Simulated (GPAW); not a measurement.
**Se K-edge XANES of Se on a S site in Ta2CS2**

Aim: near-edge spectra at the defect, next to it and farther off in Se on a S site in Ta2CS2.

Method: X-ray absorption from dipole matrix elements to empty bands, plane-wave PAW PBE, without spin-orbit coupling, in GPAW 26.7.0.

### 1. The starting structure

The cell holds 20 atoms: 8 Ta, 1 Se, 7 S and 4 C. Its edges and angles: a = 6.574 Å, b = 6.574 Å, c = 8.824 Å, α = 90.0°, β = 90.0°, γ = 120.0°. It derives from Ta2CS2. Se on a S site, neutral, in a 20-site supercell of Ta2CS2.

Coordinates:

```xyz
20
Lattice="3.2868 -5.6928 0.0000 -6.5735 0.0000 0.0000 0.0000 0.0000 -8.8237" Properties=species:S:1:pos:R:3 pbc="T T T"
Ta   -3.2760   -3.8107   -7.6308
Ta   -0.0170   -3.8008   -7.6266
Ta   -4.9215   -0.9545   -7.6406
Ta   -1.6434   -0.9488   -7.6398
Ta   -1.6434   -4.7440   -1.1839
Ta    1.6434   -4.7440   -1.1839
Ta   -3.2868   -1.8976   -1.1839
Ta    0.0000   -1.8976   -1.1839
Se   -1.6307   -4.7462   -6.0592
S     1.6434   -4.7440   -6.0365
S    -3.2868   -1.8976   -6.0365
S     0.0000   -1.8976   -6.0365
S    -3.2868   -3.7952   -2.7872
S     0.0000   -3.7952   -2.7872
S    -4.9301   -0.9488   -2.7872
S    -1.6434   -0.9488   -2.7872
C     0.0000    0.0000    0.0000
C    -3.2868    0.0000    0.0000
C     1.6434   -2.8464    0.0000
C    -1.6434   -2.8464    0.0000
```

### 2. Relaxation

The cell was built by hand, so its atoms are relaxed first: near-edge features follow bond lengths closely.

Contents of relax.py:

```python
import numpy as np
from ase import Atoms
from ase.parallel import parprint, paropen
from gpaw import GPAW, PW, FermiDirac, Mixer, MixerDif, setup_paths
from ase.optimize import BFGS

atoms = Atoms('Ta8SeS7C4',
    cell=[[3.28676452, -5.69284314, 0],
     [-6.57352904, 0, 0],
     [0, 0, -8.82369465]],
    scaled_positions=[[0.6693929, 0.8330605, 0.8648121],
     [0.6676498, 0.3364097, 0.864329],
     [0.1676602, 0.832513, 0.8659205],
     [0.1666667, 0.3333333, 0.8658251],
     [0.8333333, 0.6666667, 0.1341749],
     [0.8333333, 0.1666667, 0.1341749],
     [0.3333333, 0.6666667, 0.1341749],
     [0.3333333, 0.1666667, 0.1341749],
     [0.8337123, 0.664927, 0.686693],
     [0.8333333, 0.1666667, 0.6841193],
     [0.3333333, 0.6666667, 0.6841193],
     [0.3333333, 0.1666667, 0.6841193],
     [0.6666667, 0.8333333, 0.3158807],
     [0.6666667, 0.3333333, 0.3158807],
     [0.1666667, 0.8333333, 0.3158807],
     [0.1666667, 0.3333333, 0.3158807],
     [0, 0, 0],
     [0, 0.5, 0],
     [0.5, 0, 0],
     [0.5, 0.5, 0]],
    pbc=True)
atoms.calc = GPAW(legacy_gpaw=True, mode=PW(400, force_complex_dtype=True), xc='PBE', setups={},
    kpts={'size': (3, 3, 2), 'gamma': True}, occupations=FermiDirac(0.08),
    charge=0, mixer=Mixer(0.1, 5, 50), maxiter=150,
    convergence={'density': 0.0001, 'eigenstates': 1e-6}, txt='relax.txt')
steps = []
opt = BFGS(atoms, logfile='-')
opt.attach(lambda: steps.append([atoms.get_potential_energy(), float(np.linalg.norm(atoms.get_forces(), axis=1).max())]))
done = opt.run(fmax=0.06, steps=35)
out = dict(done=bool(done), steps=steps, frac=atoms.get_scaled_positions().tolist())
import json
with paropen('out.json', 'w') as f:
    json.dump(out, f)
```

Command:

```bash
$ OMP_NUM_THREADS=1 mpirun -n 4 gpaw python relax.py
```

Numbers of over 12 decimals in the logs are rounded to 6 here.

The program printed:

```text
Input parameters:
  convergence: {density: 0.0001,
                eigenstates: 1e-06}
  kpts: {gamma: True,
         size: (3, 3, 2)}
  maxiter: 150
  mixer: {backend: pulay,
          beta: 0.1,
          method: separate,
          nmaxold: 5,
          weight: 50}
  mode: {ecut: 400.0,
         force_complex_dtype: True,
         name: pw}
  occupations: {fixmagmom: False,
                name: fermi-dirac,
[...]
Forces in eV/Ang:
[...]
18 C    -0.00259   -0.00412    0.05253
 19 C    -0.00110    0.00125   -0.00650
Step     Time          Energy          fmax
BFGS:    0 22:52:25     -165.649457        3.807302
BFGS:    1 22:53:42     -165.930277        2.279697
BFGS:    2 22:54:53     -166.068766        0.827785
BFGS:    3 22:55:51     -166.090920        0.396855
[...]
BFGS:    7 22:59:06     -166.117684        0.079775
BFGS:    8 22:59:48     -166.118001        0.052760
[key lines of the parts left out:]
Converged after 6 iterations.
Dipole moment: (0.204330, -0.913702, 0.976143) |e|*Ang
Free energy:   -166.118001
Fermi level: 8.91831
```

Wall time 10 min (4 MPI ranks of AMD EPYC (Zen 3), shared host); peak memory 0.32 GiB.

In 8 steps the energy fell by 466 meV (energies extrapolated to zero smearing) and the largest force to 0.053 eV/Å. Atom 9 (Se; the text counts from 1, the script from 0) is among those that moved most, by 0.20 Å.

### 3. The field without a hole

The ground state comes first: it tells whether the system has a gap, which decides how the excited electron is treated.

Contents of scf.py:

```python
import numpy as np
from ase import Atoms
from ase.parallel import parprint, paropen
from gpaw import GPAW, PW, FermiDirac, Mixer, MixerDif, setup_paths
from gpaw.test import gen
setup_paths.insert(0, '.')
gen('Se', name='nch1s', xcname='PBE', corehole=(1, 0, 0), write_xml=True)
from gpaw.mpi import world
world.barrier()

atoms = Atoms('Ta8SeS7C4',
    cell=[[3.28676452, -5.69284314, 0],
     [-6.57352904, 0, 0],
     [0, 0, -8.82369465]],
    scaled_positions=[[0.6659381, 0.8344337, 0.8673169],
     [0.6657743, 0.3311255, 0.8673338],
     [0.1692334, 0.8344374, 0.8673796],
     [0.1668919, 0.333337, 0.8672809],
     [0.8335539, 0.6666915, 0.1343158],
     [0.8346034, 0.1672219, 0.1352992],
     [0.3330513, 0.6656242, 0.1352983],
     [0.3329787, 0.1672294, 0.1353035],
     [0.8338798, 0.6666844, 0.6635564],
     [0.8336506, 0.1667121, 0.6827251],
     [0.3337347, 0.6665966, 0.6827219],
     [0.3335432, 0.166711, 0.68274],
     [0.6669298, 0.8333005, 0.3188828],
     [0.6668584, 0.3334944, 0.31887],
     [0.166724, 0.8332828, 0.3188577],
     [0.166786, 0.3333428, 0.3195881],
     [0.0001056, 0.9997602, 0.0004182],
     [0.0001118, 0.5001513, 0.0004269],
     [0.5002284, 0.9999692, 0.0014289],
     [0.5004951, 0.5001317, 0.0004101]],
    pbc=True)
atoms.calc = calc = GPAW(legacy_gpaw=True, mode=PW(400, force_complex_dtype=True), xc='PBE', setups={8: 'nch1s'},
    kpts={'size': (3, 3, 2), 'gamma': True}, occupations=FermiDirac(0.05),
    charge=0, mixer=Mixer(0.1, 5, 50), maxiter=150,
    convergence={'density': 0.0001, 'eigenstates': 1e-6}, txt='scf.txt')
energy = atoms.get_potential_energy() + calc.get_reference_energy()
ef = calc.get_fermi_level()
out = dict(energy=energy, fermi=ef, forces=atoms.get_forces().tolist())
parprint(f'all-electron energy {energy:.4f} eV, Fermi level {ef:.4f} eV')
ev = np.array([[calc.get_eigenvalues(k, s) for k in range(len(calc.get_ibz_k_points()))] for s in range(calc.get_number_of_spins())])
out['homo'], out['lumo'], out['counts'] = ev[ev < ef].max(), ev[ev > ef].min(), sorted(set((ev < ef).sum((0, 2)).tolist()))
out['filled'] = (ev[:, 0] < ef).sum(1).tolist()
import json
with paropen('out.json', 'w') as f:
    json.dump(out, f)
```

Command:

```bash
$ OMP_NUM_THREADS=1 mpirun -n 4 gpaw python scf.py
```

The program printed:

```text
Input parameters:
  convergence: {density: 0.0001,
                eigenstates: 1e-06}
  kpts: {gamma: True,
         size: (3, 3, 2)}
  maxiter: 150
  mixer: {backend: pulay,
          beta: 0.1,
          method: separate,
          nmaxold: 5,
          weight: 50}
  mode: {ecut: 400.0,
         force_complex_dtype: True,
         name: pw}
  occupations: {fixmagmom: False,
                name: fermi-dirac,
                width: 0.05}
  setups: {8: nch1s}
  xc: PBE

Initialize ...

[... PAW data sets ...]

Reference energy: -3539596.915929  # eV

Spin-paired calculation

[... convergence settings ...]
Symmetries present (total): 1
  [... symmetry matrices ...]

18 k-points: 3 x 3 x 2 Monkhorst-Pack grid + [0.000000,0.000000,1/4]
10 k-points in the irreducible part of the Brillouin zone
       k-points in crystal coordinates                weights
   0:     0.00000000    0.00000000    0.00000000          1/18
   1:     0.00000000    0.00000000    0.50000000          1/18
   2:     0.00000000    0.33333333    0.00000000          2/18
   3:     0.00000000    0.33333333    0.50000000          2/18
   4:     0.33333333   -0.33333333    0.00000000          2/18
   5:     0.33333333   -0.33333333    0.50000000          2/18
   6:     0.33333333    0.00000000    0.00000000          2/18
   7:     0.33333333    0.00000000    0.50000000          2/18
   8:     0.33333333    0.33333333    0.00000000          2/18
   9:     0.33333333    0.33333333    0.50000000          2/18

Wave functions: Plane wave expansion
  Cutoff energy: 400.000 eV
  Number of coefficients (min, max): 5940, 6028
  Pulay-stress correction: 0.000000 eV/Ang^3 (de/decut=0.000000)
  Using FFTW library
  Wavefunction extrapolation:
    Improved wavefunction reuse through dual PAW basis

Occupation numbers: Fermi-Dirac:
  width: 0.0500  # eV

Eigensolver
   Davidson(niter=2)

Densities:
  Coarse grid: 32*32*42 grid
  Fine grid: 64*64*84 grid
  Total Charge: 0.000000

Density mixing:
  Method: separate
  Backend: pulay
  Linear mixing parameter: 0.1
  old densities: 5
  Width of damping distribution: 1.1
  Damping of long wavelength oscillations: 50

[... Hamiltonian set-up ...]
Number of atoms: 20
Number of atomic orbitals: 152
Number of bands in calculation: 105
Number of valence electrons: 168
Bands to converge: occupied

... initialized

Initializing position-dependent things.

Density initialized from atomic densities
Creating initial wave functions:
  105 bands from LCAO basis set

          C       C
            C       C
                 Ta      Ta
             S       S
                   Ta      Ta
                S       S

                 S       S
             Ta    SeTa    S

                Ta      Ta

Atomic positions and initial magnetic moments

Positions:
   0 Ta    -3.296392   -3.791081   -7.652939    ( 0.0000,  0.0000,  0.0000)
   1 Ta     0.011580   -3.790149   -7.653089    ( 0.0000,  0.0000,  0.0000)
   2 Ta    -4.928968   -0.963419   -7.653493    ( 0.0000,  0.0000,  0.0000)
   3 Ta    -1.642666   -0.950089   -7.652622    ( 0.0000,  0.0000,  0.0000)
   4 Ta    -1.642821   -4.745292   -1.185162    ( 0.0000,  0.0000,  0.0000)
   5 Ta     1.643907   -4.751266   -1.193839    ( 0.0000,  0.0000,  0.0000)
   6 Ta    -3.280839   -1.896009   -1.193831    ( 0.0000,  0.0000,  0.0000)
[...]
17 C     -3.287392   -0.000636   -0.003767    ( 0.0000,  0.0000,  0.0000)
  18 C     -4.929194   -2.847722   -0.012608    ( 0.0000,  0.0000,  0.0000)
  19 C     -1.642621   -2.849240   -0.003619    ( 0.0000,  0.0000,  0.0000)

Unit cell:
           periodic     x           y           z      points  spacing
  1. axis:    yes    3.286765   -5.692843    0.000000    32     0.1779
  2. axis:    yes   -6.573529    0.000000    0.000000    32     0.1779
  3. axis:    yes    0.000000    0.000000   -8.823695    42     0.2101

  Lengths:   6.573529   6.573529   8.823695
  Angles:   90.000000  90.000000 120.000000

Effective grid spacing dv^(1/3) = 0.1973

iter:   1  -176.249994
iter:   2  -170.862134   -0.76  -1.06
iter:   3  -165.946538   -0.25  -1.15
iter:   4  -166.000870   -1.45  -1.49
iter:   5  -166.047560   -2.27  -1.54
iter:   6  -166.300312   -1.30  -1.62
iter:   7  -166.056434   -2.49  -2.00
iter:   8  -166.202521   -1.70  -2.24
iter:   9  -166.024821   -2.22  -2.13
iter:  10  -166.026586   -3.10  -2.94
iter:  11  -166.027107c  -3.89  -3.06
iter:  12  -166.025818c  -3.87  -3.03
iter:  13  -166.025803c  -4.73  -3.30
iter:  14  -166.025654c  -5.31  -3.47
iter:  15  -166.025644c  -5.64  -3.55
iter:  16  -166.025654c  -5.87  -3.75
iter:  17  -166.025645c  -6.43c -4.28c

Converged after 17 iterations.

Dipole moment: (0.204018, -0.915903, 0.979290) |e|*Ang

Energy contributions relative to reference atoms: (reference = -3539596.915929)

Kinetic:       +143.848609
Potential:     -158.593995
External:        +0.000000
XC:            -149.882382
Entropy (-ST):   -0.081366
Local:           -1.357195
SIC:             +0.000000
--------------------------
Free energy:   -166.066328
Extrapolated:  -166.025645

Showing only first 2 kpts
 Kpt  Band  Eigenvalues  Occupancy
  0    82      8.35977    1.99997
  0    83      8.87344    1.39817
  0    84      8.96250    0.56253
  0    85      8.96258    0.56187

  1    82      8.37231    1.99996
  1    83      8.88866    1.26298
  1    84      8.88920    1.25795
  1    85      9.26732    0.00176

Fermi level: 8.91559

No gap
No difference between direct/indirect transitions

Forces in eV/Ang:
  0 Ta   -0.02818    0.01986   -0.04106
  1 Ta    0.02754    0.01208   -0.04120
  2 Ta   -0.00304   -0.02533   -0.03512
  3 Ta    0.00050   -0.00255   -0.00226
  4 Ta    0.00095   -0.00100   -0.00920
  5 Ta   -0.00117   -0.01678    0.00072
  6 Ta    0.01846    0.00922   -0.00090
[...]
17 C     0.00630   -0.00174   -0.01139
 18 C    -0.00207   -0.00542    0.08079
 19 C    -0.00138    0.00612   -0.01207
Scalar-relativistic atomic PBE calculation for Se (Selenium, Z=34)
Core hole in 1s state (1s occupation: 2.0)
600 radial gridpoints.
|------------------------------------------------|
|------------------------------------------------|
[... the atom generator's iteration count ...]

Energy contributions:
-------------------------
Kinetic:    +2477.789467
XC:           -87.790224
Potential:  -4819.259293
-------------------------
Total:      -2429.260050

state      eigenvalue         ekin         rmax
-----------------------------------------------
1s^2.0 :  -459.242753   587.200225        0.029
2s^2.0 :   -59.035804   114.329805        0.165
2p^6.0 :   -51.951958   111.151680        0.132
3s^2.0 :    -7.842399    26.895981        0.502
3p^6.0 :    -5.622421    24.303443        0.500
3d^10.0:    -1.952373    19.200755        0.453
4s^2.0 :    -0.634914     3.625453        1.511
4p^4.0 :    -0.239319     2.237064        1.809
-----------------------------------------------
(units: Bohr and Hartree)

Generating PAW setup
Kinetic energy of the core from tauc = 2492.234147824692
Cutoffs:
rc(s)=1.600
rc(p)=1.900
rc(d)=1.600
rc(vbar)=1.440
rc(comp)=1.600
rc(nct)=1.900

Kinetic energy of the core states: 2461.590304
Charge: 0.0
Core electrons: 28.0
Valence electrons: 6.0
Pseudo-core charge: 1.078259
Shape function alpha=3.906
Pseudo-electron charge 7.368440
state    eigenvalue         norm
--------------------------------
4s(2) :    -0.634914     1.091049
*s    :     0.365086
4p(4) :    -0.239319     1.027021
*p    :     0.760681
*d    :     0.000000
--------------------------------

Diagonalizing with gridspacing h=0.050

state   all-electron     PAW
-------------------------------
4s:      -0.634914    -0.635422
4p:      -0.239319    -0.239692
*d:                    0.039336
*f:                    0.072876
-------------------------------
all-electron energy -3539762.9416 eV, Fermi level 8.9156 eV
```

Wall time 2.4 min (4 MPI ranks); peak memory 0.31 GiB; 8.7 min of CPU time.

The mesh shows no gap, so the system is treated as a metal and the core electron is put at the Fermi level (neutral cell).

### 4. Reference energy of the cell

The photon energy needs a difference of total energies, so the cell and mesh of the coming hole run are first run without a hole.

Changes to scf.py since step 3:

```diff
@@ -36,3 +36,3 @@
 atoms.calc = calc = GPAW(legacy_gpaw=True, mode=PW(400, force_complex_dtype=True), xc='PBE', setups={8: 'nch1s'},
-    kpts={'size': (3, 3, 2), 'gamma': True}, occupations=FermiDirac(0.05),
+    kpts={'size': (3, 3, 2), 'gamma': True}, occupations=FermiDirac(0.1),
     charge=0, mixer=Mixer(0.1, 5, 50), maxiter=150,
```

The program printed:

```text
Input parameters:
  convergence: {density: 0.0001,
                eigenstates: 1e-06}
  kpts: {gamma: True,
         size: (3, 3, 2)}
  maxiter: 150
  mixer: {backend: pulay,
          beta: 0.1,
          method: separate,
          nmaxold: 5,
          weight: 50}
  mode: {ecut: 400.0,
         force_complex_dtype: True,
         name: pw}
  occupations: {fixmagmom: False,
                name: fermi-dirac,
[...]
4s(2) :    -0.634914     1.091049
*s    :     0.365086
4p(4) :    -0.239319     1.027021
*p    :     0.760681
*d    :     0.000000
--------------------------------

Diagonalizing with gridspacing h=0.050

state   all-electron     PAW
-------------------------------
4s:      -0.634914    -0.635422
4p:      -0.239319    -0.239692
*d:                    0.039336
*f:                    0.072876
-------------------------------
all-electron energy -3539762.9754 eV, Fermi level 8.9220 eV
[key lines of the parts left out:]
Converged after 16 iterations.
Dipole moment: (0.203958, -0.913408, 0.974446) |e|*Ang
Free energy:   -166.153463
Fermi level: 8.92203
```

Wall time 2.7 min (4 MPI ranks); peak memory 0.31 GiB.

Reference energy: -3539762.975 eV with the cores included.

(Part 1 of 3 ends here.)

[Banner, clock and machine lines of the logs are left out without a mark of their own.]

[Logs are printed without paths, hosts, clocks, repeated set-up lines and the standing remarks that a program may print on its own settings, such as how far it seeks lower states.]

[Hosts, paths, dates, database ids (printed as entryN), source tags and the programs' standing remarks are cut or masked in the printed files.]

[Lists of maxima count a maximum above −3 eV only where it reaches 4 % of the highest in the window and stands out from its surroundings by 2 % of it (1.5 % where it reaches 55 %); shoulders and weaker maxima are passed over, and of the rest the first, up to two pre-edge ones and the few strongest are named.]
